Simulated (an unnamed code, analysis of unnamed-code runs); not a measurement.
# MgB2C2 (Pnnm): the host for defect calculations, part 3 of 3

Aim: the runs on the perfect crystal MgB2C2 (Pnnm) that a defect calculation needs first.

unnamed code; plane-wave PAW DFT, PBEsol; single point of the host's primitive cell on a dense mesh; PAW set soft_1 (the session's first sound run).

So far: Set-up; Primitive cell on a dense mesh; Self-consistent run; Defect free supercell relaxed from its symmetric sites.

## (5) Defect free supercell relaxed from displaced atoms

This step: plane-wave PAW DFT, PBEsol; relaxation of the defect-free supercell from random displacements, a test of the host's stability; PAW set soft_1 (unnamed code).

Input file pristine.rattled/input.yaml:

```yaml
crystal:
  lattice:
    - [4.6171364732, 7.1705446614, 0.0]
    - [-4.6171364732, 7.1705446614, 0.0]
    - [0.0, 0.0, 8.2977687449]
  atoms:
    - { symbol: Mg, position: [0.0, 0.5, 0.1666666667] }
    - { symbol: Mg, position: [0.5, 0.0, 0.1666666667] }
    - { symbol: Mg, position: [0.0, 0.0, 0.0] }
    - { symbol: Mg, position: [0.5, 0.5, 0.0] }
    - { symbol: B, position: [0.3068682055, 0.4227310259, 0.1666666667] }
    - { symbol: B, position: [0.8068682055, 0.9227310259, 0.1666666667] }
    - { symbol: B, position: [0.1931317945, 0.0772689741, 0.1666666667] }
    - { symbol: B, position: [0.6931317945, 0.5772689741, 0.1666666667] }
    - { symbol: B, position: [0.4227310259, 0.8068682055, 0.0] }
    - { symbol: B, position: [0.9227310259, 0.3068682055, 0.0] }
    - { symbol: B, position: [0.0772689741, 0.6931317945, 0.0] }
    - { symbol: B, position: [0.5772689741, 0.1931317945, 0.0] }
    - { symbol: C, position: [0.0025650007, 0.2182505928, 0.1666666667] }
    - { symbol: C, position: [0.5025650007, 0.7182505928, 0.1666666667] }
    - { symbol: C, position: [0.4974349993, 0.2817494072, 0.1666666667] }
    - { symbol: C, position: [0.9974349993, 0.7817494072, 0.1666666667] }
    - { symbol: C, position: [0.2182505928, 0.5025650007, 0.0] }
    - { symbol: C, position: [0.7182505928, 0.0025650007, 0.0] }
    - { symbol: C, position: [0.2817494072, 0.9974349993, 0.0] }
    - { symbol: C, position: [0.7817494072, 0.4974349993, 0.0] }
    - { symbol: Mg, position: [0.0, 0.5, 0.5] }
    - { symbol: Mg, position: [0.5, 0.0, 0.5] }
    - { symbol: Mg, position: [0.0, 0.0, 0.3333333333] }
    - { symbol: Mg, position: [0.5, 0.5, 0.3333333333] }
    - { symbol: B, position: [0.3068682055, 0.4227310259, 0.5] }
    - { symbol: B, position: [0.8068682055, 0.9227310259, 0.5] }
    - { symbol: B, position: [0.1931317945, 0.0772689741, 0.5] }
    - { symbol: B, position: [0.6931317945, 0.5772689741, 0.5] }
    - { symbol: B, position: [0.4227310259, 0.8068682055, 0.3333333333] }
    - { symbol: B, position: [0.9227310259, 0.3068682055, 0.3333333333] }
    - { symbol: B, position: [0.0772689741, 0.6931317945, 0.3333333333] }
    - { symbol: B, position: [0.5772689741, 0.1931317945, 0.3333333333] }
    - { symbol: C, position: [0.0025650007, 0.2182505928, 0.5] }
    - { symbol: C, position: [0.5025650007, 0.7182505928, 0.5] }
    - { symbol: C, position: [0.4974349993, 0.2817494072, 0.5] }
    - { symbol: C, position: [0.9974349993, 0.7817494072, 0.5] }
    - { symbol: C, position: [0.2182505928, 0.5025650007, 0.3333333333] }
    - { symbol: C, position: [0.7182505928, 0.0025650007, 0.3333333333] }
    - { symbol: C, position: [0.2817494072, 0.9974349993, 0.3333333333] }
    - { symbol: C, position: [0.7817494072, 0.4974349993, 0.3333333333] }
    - { symbol: Mg, position: [0.0, 0.5, 0.8333333333] }
    - { symbol: Mg, position: [0.5, 0.0, 0.8333333333] }
    - { symbol: Mg, position: [0.0, 0.0, 0.6666666667] }
    - { symbol: Mg, position: [0.5, 0.5, 0.6666666667] }
    - { symbol: B, position: [0.3068682055, 0.4227310259, 0.8333333333] }
    - { symbol: B, position: [0.8068682055, 0.9227310259, 0.8333333333] }
    - { symbol: B, position: [0.1931317945, 0.0772689741, 0.8333333333] }
    - { symbol: B, position: [0.6931317945, 0.5772689741, 0.8333333333] }
    - { symbol: B, position: [0.4227310259, 0.8068682055, 0.6666666667] }
    - { symbol: B, position: [0.9227310259, 0.3068682055, 0.6666666667] }
    - { symbol: B, position: [0.0772689741, 0.6931317945, 0.6666666667] }
    - { symbol: B, position: [0.5772689741, 0.1931317945, 0.6666666667] }
    - { symbol: C, position: [0.0025650007, 0.2182505928, 0.8333333333] }
    - { symbol: C, position: [0.5025650007, 0.7182505928, 0.8333333333] }
    - { symbol: C, position: [0.4974349993, 0.2817494072, 0.8333333333] }
    - { symbol: C, position: [0.9974349993, 0.7817494072, 0.8333333333] }
    - { symbol: C, position: [0.2182505928, 0.5025650007, 0.6666666667] }
    - { symbol: C, position: [0.7182505928, 0.0025650007, 0.6666666667] }
    - { symbol: C, position: [0.2817494072, 0.9974349993, 0.6666666667] }
    - { symbol: C, position: [0.7817494072, 0.4974349993, 0.6666666667] }
basis:
  ecutwfc: 420
  xc_grid: 2
hamiltonian:
  xc: pbesol
  pseudopotentials: { kind: paw, paw: { folder: soft_1 }, xc_functional: pbe }
kpoints:
  mp_grid: { grid: [1, 1, 1] }
scf:
  occupations: { method: fermi_dirac, width: 0.01 }
  max_iter: 80
output:
  forces: true
relax:
  f_tol: 0.01
  max_steps: 120
  random_displacement: { amplitude: 0.08, seed: 8529 }
checkpoint:
  write: "../pristine.rattled.run"
  compress: false
  write_wavefunctions: false
  write_every: 100000
```

Run with:

```console
$ dft run input.yaml --threads 4 --pin off --max-ram 7536MiB --backend cpu --events-out ev --progress --plain --runs-dir out
```

Numbers of over 12 decimals in the logs are rounded to 6 here.

The log of the run:

```text
[...]
Crystal: 60 atoms, lattice volume = 549.435 Å³
Basis set: ecut = 420 eV, 10723 PW (Γ), exchange–correlation on 120×120×120 points (8 copies of the dense FFT grid, shifted against one another)
Bands: 204, of which v1, the nominal top of the filled ones, is band 144 counted from 1 (143 counted from 0)
Symmetry: 1 space group operations
k-points: 1
[...]
SCF iter   1: F=—  HF=-32561.790775 eV  |F-HF|=—  |Δ(HF+E_count)|=         —  Δρ=1.10e-1  dr2=8.24e1  ethr=3.10e-3  ⟨swp⟩=7.0  Hψ=941  notcnv=0  defer=4
[...]
SCF iter   9: F=-32533.182838 eV  HF=-32533.182838 eV  |F-HF|=2.23e-7  |Δ(HF+E_count)|=   1.23e-6  Δρ=8.36e-6  dr2=4.76e-7  ethr=8.68e-10  ⟨swp⟩=4.0  Hψ=564  notcnv=0
SCF 1 converged in 9 iterations: F = -32533.182838 eV  dr2 = 4.76e-7
[...]
relax step   1: F+E_penalty+E_count = -32533.18283761 eV  Δ(F+E_penalty+E_count) = +0.000e0 eV  max|allowed force component| = 5.843e0 eV/Å  Δτ_max = 0.0000 Å  (9 SCF iters, dr2 threshold 2.50e-6 eV, accepted)
[...]
relax step   2: F+E_penalty+E_count = -32537.14522321 eV  Δ(F+E_penalty+E_count) = -3.962e0 eV  max|allowed force component| = 2.848e0 eV/Å  Δτ_max = 0.1223 Å  (5 SCF iters, dr2 threshold 1.00e-4 eV, accepted)
relax step   3: F+E_penalty+E_count = -32538.34644090 eV  Δ(F+E_penalty+E_count) = -1.201e0 eV  max|allowed force component| = 8.634e-2 eV/Å  Δτ_max = 0.0869 Å  (5 SCF iters, dr2 threshold 1.00e-4 eV, accepted)
relax step   4: F+E_penalty+E_count = -32538.35387869 eV  Δ(F+E_penalty+E_count) = -7.438e-3 eV  max|allowed force component| = 1.076e-2 eV/Å  Δτ_max = 0.0191 Å  (5 SCF iters, dr2 threshold 4.66e-7 eV, accepted)
SCF iter   1: F=—  HF=-32538.354127 eV  |F-HF|=—  |Δ(HF+E_count)|=         —  Δρ=3.88e-4  dr2=4.95e-4  ethr=1.84e-6  ⟨swp⟩=2.0  Hψ=345  notcnv=0  defer=54
[...]
SCF iter   5: F=-32538.353981 eV  HF=-32538.353981 eV  |F-HF|=1.42e-9  |Δ(HF+E_count)|=   4.23e-8  Δρ=1.22e-6  dr2=9.15e-9  ethr=3.47e-11  ⟨swp⟩=4.0  Hψ=613  notcnv=0
SCF 5 converged in 5 iterations: F = -32538.353981 eV  dr2 = 9.15e-9
relax step   5: F+E_penalty+E_count = -32538.35398135 eV  Δ(F+E_penalty+E_count) = -1.027e-4 eV  max|allowed force component| = 2.961e-3 eV/Å  Δτ_max = 0.0024 Å  (5 SCF iters, accepted)
SCF converged after 5 iterations
Free energy (F): -32538.353981 eV
[...]
Internal energy: -32538.353981 eV  (E = F + TS)
E sigma→0 (E₀):  -32538.353981 eV
Fermi energy:    8.849450 eV
[...]
--- Forces (eV/Å), atoms counted from 1 ---
  atom   1  Mg     0.00011452     0.00006696    -0.00010553
  atom   2  Mg     0.00005895    -0.00009434    -0.00001413
  atom   3  Mg     0.00000763    -0.00000357     0.00011293
  atom   4  Mg     0.00005522    -0.00001970     0.00007195
  atom   5  B      0.00064065     0.00272846     0.00009013
  atom   6  B      0.00102284     0.00251416    -0.00006203
  atom   7  B     -0.00050327    -0.00259239     0.00012339
  atom   8  B     -0.00110162    -0.00241575    -0.00003985
  atom   9  B     -0.00078701     0.00271181    -0.00017368
  atom  10  B     -0.00071318     0.00261063    -0.00024869
  atom  11  B      0.00084966    -0.00295907     0.00025432
  atom  12  B      0.00055892    -0.00262898     0.00011438
  atom  13  C      0.00107779     0.00023167    -0.00028075
  atom  14  C      0.00126835     0.00006454     0.00002948
  atom  15  C     -0.00140784    -0.00018426    -0.00031227
  atom  16  C     -0.00138418    -0.00015761     0.00016688
  atom  17  C     -0.00125769     0.00031417    -0.00008189
  atom  18  C     -0.00126699     0.00006270    -0.00009445
  atom  19  C      0.00126839    -0.00024130    -0.00034267
  atom  20  C      0.00129941    -0.00005231     0.00033255
  atom  21  Mg     0.00004601     0.00009490    -0.00021665
  atom  22  Mg    -0.00005210    -0.00011370    -0.00019826
  atom  23  Mg     0.00000564    -0.00006170     0.00005948
  atom  24  Mg     0.00009112    -0.00006970     0.00019345
  atom  25  B      0.00080046     0.00290432    -0.00014492
  atom  26  B      0.00083606     0.00249900     0.00038137
  atom  27  B     -0.00067946    -0.00268515    -0.00030765
  atom  28  B     -0.00089485    -0.00255086     0.00022655
  atom  29  B     -0.00069415     0.00283690    -0.00010784
  atom  30  B     -0.00048779     0.00257950     0.00005398
  atom  31  B      0.00112428    -0.00270274    -0.00006338
  atom  32  B      0.00055015    -0.00260173     0.00008484
  atom  33  C      0.00124877     0.00021290     0.00002794
  atom  34  C      0.00121570     0.00030432     0.00002860
  atom  35  C     -0.00149575    -0.00020912     0.00019043
  atom  36  C     -0.00127674    -0.00009540    -0.00020631
  atom  37  C     -0.00154217    -0.00002109     0.00007082
  atom  38  C     -0.00126929    -0.00000087    -0.00027118
  atom  39  C      0.00125275    -0.00017674     0.00007991
  atom  40  C      0.00121432    -0.00020053    -0.00016388
[...]
atom  49  B     -0.00077489     0.00257329     0.00009423
  atom  50  B     -0.00064888     0.00269347     0.00009505
  atom  51  B      0.00091924    -0.00275486     0.00008657
  atom  52  B      0.00084042    -0.00272626    -0.00003692
  atom  53  C      0.00117050     0.00025805     0.00009805
  atom  54  C      0.00112714     0.00056413    -0.00021424
  atom  55  C     -0.00161204    -0.00014657     0.00011831
  atom  56  C     -0.00126908    -0.00018124    -0.00004174
  atom  57  C     -0.00136657     0.00031733    -0.00004292
  atom  58  C     -0.00100937    -0.00009303     0.00033189
  atom  59  C      0.00117624    -0.00019831     0.00019168
  atom  60  C      0.00097841     0.00006227    -0.00030917
  max |Σ_I F_I| component: 2.24e-6 eV/Å
--- Relaxed structure (5 steps of the walk, 5 accepted, 0 SCFs on fresh bases) ---
  F+E_penalty+E_count = -32538.35398135 eV   max|allowed force component| = 2.961e-3 eV/Å
  atoms:
    - { symbol: Mg, position: [2.2575011544789803e-5, 0.501087, 0.167332] }
    - { symbol: Mg, position: [0.500035, 0.001082, 0.167332] }
    - { symbol: Mg, position: [3.82201125829595e-5, 0.001079, 0.000661] }
    - { symbol: Mg, position: [0.500022, 0.501083, 0.000662] }
    - { symbol: B, position: [0.304234, 0.428247, 0.167328] }
    - { symbol: B, position: [0.804242, 0.928258, 0.167329] }
    - { symbol: B, position: [0.195828, 0.073914, 0.167332] }
    - { symbol: B, position: [0.695822, 0.573902, 0.167332] }
    - { symbol: B, position: [0.427202, 0.805287, 0.000668] }
    - { symbol: B, position: [0.927203, 0.305284, 0.000667] }
    - { symbol: B, position: [0.072862, 0.696875, 0.000660] }
    - { symbol: B, position: [0.572861, 0.196875, 0.000661] }
    - { symbol: C, position: [0.004378, 0.217030, 0.167334] }
    - { symbol: C, position: [0.504375, 0.717030, 0.167333] }
    - { symbol: C, position: [0.495686, 0.285129, 0.167329] }
    - { symbol: C, position: [0.995690, 0.785132, 0.167328] }
    - { symbol: C, position: [0.215977, 0.505422, 0.000662] }
    - { symbol: C, position: [0.715986, 0.005429, 0.000662] }
    - { symbol: C, position: [0.284085, 0.996739, 0.000667] }
    - { symbol: C, position: [0.784077, 0.496731, 0.000664] }
    - { symbol: Mg, position: [2.3933266702969025e-5, 0.501082, 0.500667] }
    - { symbol: Mg, position: [0.500039, 0.001078, 0.500667] }
    - { symbol: Mg, position: [4.167547705171044e-5, 0.001078, 0.333996] }
    - { symbol: Mg, position: [0.500019, 0.501086, 0.333994] }
    - { symbol: B, position: [0.304232, 0.428246, 0.500662] }
    - { symbol: B, position: [0.804243, 0.928258, 0.500660] }
    - { symbol: B, position: [0.195830, 0.073913, 0.500667] }
    - { symbol: B, position: [0.695821, 0.573902, 0.500665] }
    - { symbol: B, position: [0.427202, 0.805287, 0.334000] }
    - { symbol: B, position: [0.927202, 0.305286, 0.334000] }
    - { symbol: B, position: [0.072859, 0.696875, 0.333995] }
    - { symbol: B, position: [0.572862, 0.196876, 0.333995] }
    - { symbol: C, position: [0.004378, 0.217030, 0.500666] }
    - { symbol: C, position: [0.504373, 0.717028, 0.500666] }
    - { symbol: C, position: [0.495685, 0.285130, 0.500661] }
    - { symbol: C, position: [0.995689, 0.785131, 0.500662] }
    - { symbol: C, position: [0.215979, 0.505422, 0.333995] }
    - { symbol: C, position: [0.715988, 0.005430, 0.333996] }
    - { symbol: C, position: [0.284085, 0.996739, 0.333999] }
    - { symbol: C, position: [0.784077, 0.496731, 0.334000] }
    - { symbol: Mg, position: [2.530204542849912e-5, 0.501081, 0.833998] }
    - { symbol: Mg, position: [0.500036, 0.001079, 0.833999] }
    - { symbol: Mg, position: [4.385757209276e-5, 0.001075, 0.667328] }
    - { symbol: Mg, position: [0.500018, 0.501084, 0.667328] }
    - { symbol: B, position: [0.304233, 0.428249, 0.833994] }
    - { symbol: B, position: [0.804240, 0.928258, 0.833994] }
    - { symbol: B, position: [0.195830, 0.073912, 0.833998] }
    - { symbol: B, position: [0.695820, 0.573906, 0.833999] }
    - { symbol: B, position: [0.427203, 0.805286, 0.667332] }
    - { symbol: B, position: [0.927201, 0.305283, 0.667333] }
    - { symbol: B, position: [0.072859, 0.696874, 0.667328] }
    - { symbol: B, position: [0.572860, 0.196878, 0.667328] }
    - { symbol: C, position: [0.004378, 0.217028, 0.833999] }
    - { symbol: C, position: [0.504371, 0.717027, 0.834000] }
    - { symbol: C, position: [0.495685, 0.285129, 0.833995] }
    - { symbol: C, position: [0.995689, 0.785132, 0.833995] }
    - { symbol: C, position: [0.215976, 0.505420, 0.667328] }
    - { symbol: C, position: [0.715986, 0.005432, 0.667327] }
    - { symbol: C, position: [0.284087, 0.996738, 0.667332] }
    - { symbol: C, position: [0.784076, 0.496729, 0.667334] }
```

It took 11 s on 4 threads of Arm Neoverse V1, shared host; peak memory 0.67 GiB.

Relaxation path:

| step | energy less that of the first step (eV) | largest force component (eV/Å) |
| --- | --- | --- |
| 1 | 0.0000 | 5.8433 |
| 2 | -3.9624 | 2.8479 |
| 3 | -5.1636 | 0.0863 |
| 4 | -5.1710 | 0.0108 |
| 5 | -5.1711 | 0.0030 |

The atoms that moved most (Å, from the sites as typed, ahead of the random displacement, the mean shift of all atoms taken out):

| atom | dx | dy | dz | length |
| --- | --- | --- | --- | --- |
| B8 | 0.033 | -0.013 | 0.000 | 0.035 |
| B28 | 0.033 | -0.013 | 0.000 | 0.035 |
| B26 | -0.033 | 0.013 | 0.000 | 0.035 |
| B46 | -0.033 | 0.013 | 0.000 | 0.035 |
| B6 | -0.033 | 0.013 | 0.000 | 0.035 |
| B48 | 0.033 | -0.013 | 0.000 | 0.035 |
| B10 | 0.033 | 0.013 | 0.000 | 0.035 |
| B31 | -0.033 | -0.013 | 0.000 | 0.035 |

The relaxation ends 86 meV an atom lower than the displaced start, with a largest force component of 0.0030 eV/Å.

## (6) Outcome

```json
{"supercell relaxed in its symmetry less the displaced and relaxed one": "0.000 eV", "energy an atom at the zone centre alone less that on the dense mesh": "-0.011 eV"}
```

**Reading.** Step 4: From the first step to the last the energy fell by 0.084 eV, and the largest move was 0.036 Å (B6 and 23 other atoms alike). Step 5: The energy fell by 5.171 eV from the randomly displaced start; against the sites as typed, B8 ends farthest off, by 0.04 Å, once the mean shift is taken out. The displaced cell ends within 0.01 eV of the symmetric one relaxed in its symmetry, so no lower structure shows in this supercell. All at zero temperature.

[Logs are printed without paths, hosts, clocks, repeated set-up lines and the standing remarks that a program may print on its own settings, such as how far it seeks lower states.]

[Hosts, paths, dates, database ids (printed as entryN), source tags and the programs' standing remarks are cut or masked in the printed files.]

[Runs of the host that timed out are not shown.]

[For some hosts the program warned that the k-mesh of the response run may be too coarse for force constants and the static dielectric constant; such warnings are not always shown.]

[The program warned that the k-mesh of a response run behind this text may be too coarse: force constants, and the static dielectric constant and all else formed from them, are not shown converged.]
